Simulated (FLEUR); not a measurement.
## GeRh: parallel and opposed starts

Symmetry: P2_13, No. 198, cubic system. Conventional cell: a = 4.908 Å, b = 4.908 Å, c = 4.908 Å, α = 90.00°, β = 90.00°, γ = 90.00°. Nearest to Ge lie 4 Rh at 2.42 to 2.47 Å. Rh has 4 Ge at 2.42 to 2.47 Å nearest. Farther neighbours are not listed.

```xyz
8
Lattice="4.9084 0.0000 0.0000 0.0000 4.9084 0.0000 0.0000 0.0000 4.9084" Properties=species:S:1:pos:R:3 pbc="T T T"
Ge    0.8162    1.6380    3.2704
Ge    1.6380    3.2704    0.8162
Ge    3.2704    0.8162    1.6380
Ge    4.0922    4.0922    4.0922
Rh    4.3302    3.0324    1.8760
Rh    3.0324    1.8760    4.3302
Rh    1.8760    4.3302    3.0324
Rh    0.5782    0.5782    0.5782
```

```yaml
method: PBE; all-electron FLAPW, Dirac cores, scalar-relativistic bands
program: FLEUR MaX-R8.1
settings_of_one_run: kmax 3.69 1/bohr, gmax 11.1 1/bohr, muffin tin radii Ge: 2.22, Rh: 2.22 bohr, lmax Ge: [8, 6], Rh: [8, 6], hist occupations, smearing width 0.05 eV, mixer Anderson, mixing 0.05, max iterations 90, stop 2.00e-5 me/bohr³, collinear spin, 6×6×6 k-mesh, mesh matched on, starting moments 0 0 0 0 1 1 -1 -1 μB
cost: 4 runs, 34 min in all on 4 MPI ranks of AMD EPYC (Zen 3), shared host (the runs of this entry)
lowest_state_found: non-magnetic (initial antiferro ++--)
largest_site_spin_moment: 0 μB
```

The lowest state carries no moment above 0.15 μB, and no start kept one. Only 4 starts were tried; other patterns of signs, canted and longer-period orders were not.

[Logs and program files are shortened in this print: banners, set-up blocks, solver, clock and traceback lines can be left out without a mark of their own.]

[Logs are printed without paths, hosts, clocks, repeated set-up lines and the standing remarks that a program may print on its own settings, such as how far it seeks lower states.]

[Hosts, paths, dates, database ids (printed as entryN), source tags and the programs' standing remarks are cut or masked in the printed files.]

[Where a cell is said to come from a database of computed structures, the database is the Materials Project.]
